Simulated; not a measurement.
# AlN (F-43m): free strain along [111] against strain, fitted and tested on a withheld row

System: AlN (F-43m), 1 N and 1 Al in the cell. From the study “AlN (F-43m) under biaxial strain in the (111) plane”.

Method: DFT PBE, scalar-relativistic, plane waves, PAW; PAW set soft_1. Settings shared by all rows: cutoff 420 eV. Only the zone centre was solved, so an instability at another wavevector cannot show here.

Stress is positive in compression; energies are extrapolated to zero smearing, and E0 is that at rest; the axis is the normal of the plane; the edges not held and the atoms are relaxed in each cell.

The table, with one value held back:

| strain (%) | free strain along [111] (%) |
| --- | --- |
| -4 | 1.424 |
| -3 | 1.062 |
| -2 | ? |
| -1 | 0.349 |
| 0 | 0.000 |
| 1 | -0.343 |
| 2 | -0.678 |
| 3 | -1.007 |
| 4 | -1.329 |

**Question.** Fit the rows given and predict the free strain along [111] at strain = -2 %.

**Law.** A free edge answers a strain in proportion at first, so a cubic holds the ratio and its change. In symbols, y = c0 + c1 x + c2 x² + c3 x³, both in %, with free strain along [111] in %.

**Fit.** Least squares on 8 rows gives c0 = 2.9263e-4, c1 = -0.34574, c2 = 0.00297 and c3 = 1.0090e-4.

| strain (%) | computed | fit | computed − fit |
| --- | --- | --- | --- |
| -4 | 1.424 | 1.4243 | -0.0003 |
| -3 | 1.062 | 1.0615 | 0.0005 |
| -1 | 0.349 | 0.3489 | 0.0001 |
| 0 | 0.000 | 0.0003 | -0.0003 |
| 1 | -0.343 | -0.3424 | -0.0006 |
| 2 | -0.678 | -0.6785 | 0.0005 |
| 3 | -1.007 | -1.0075 | 0.0005 |
| 4 | -1.329 | -1.3287 | -0.0003 |

At zero strain the ratio is −c1 = 0.346, the biaxial relaxation ratio of this plane.

**Prediction.** At strain = -2 % the law predicts 0.7028 %. The computed value is 0.703 %, within one unit of its last digit of the prediction. The row lies between fitted rows, so this is an interpolation. The miss is of the size of the rounding of the printed values.

Wall times in the study that this comes from, which may hold more runs than are used here (PBE, AlN, 2 atoms, cutoff 420 eV), all on 4 threads of Arm Neoverse V2, shared host:

| run | k-mesh | runs | wall time |
| --- | --- | --- | --- |
| cell relaxation | 10×10×10 | 1 | 2.1 s |
| cell relaxation | 12×12×12 | 9 | 0.93 to 6.3 s each |
| DFPT phonons | 12×12×12 | 9 | 4.6 to 12 s each |

[Hosts, paths, dates, database ids (printed as entryN), source tags and the programs' standing remarks are cut or masked in the printed files.]
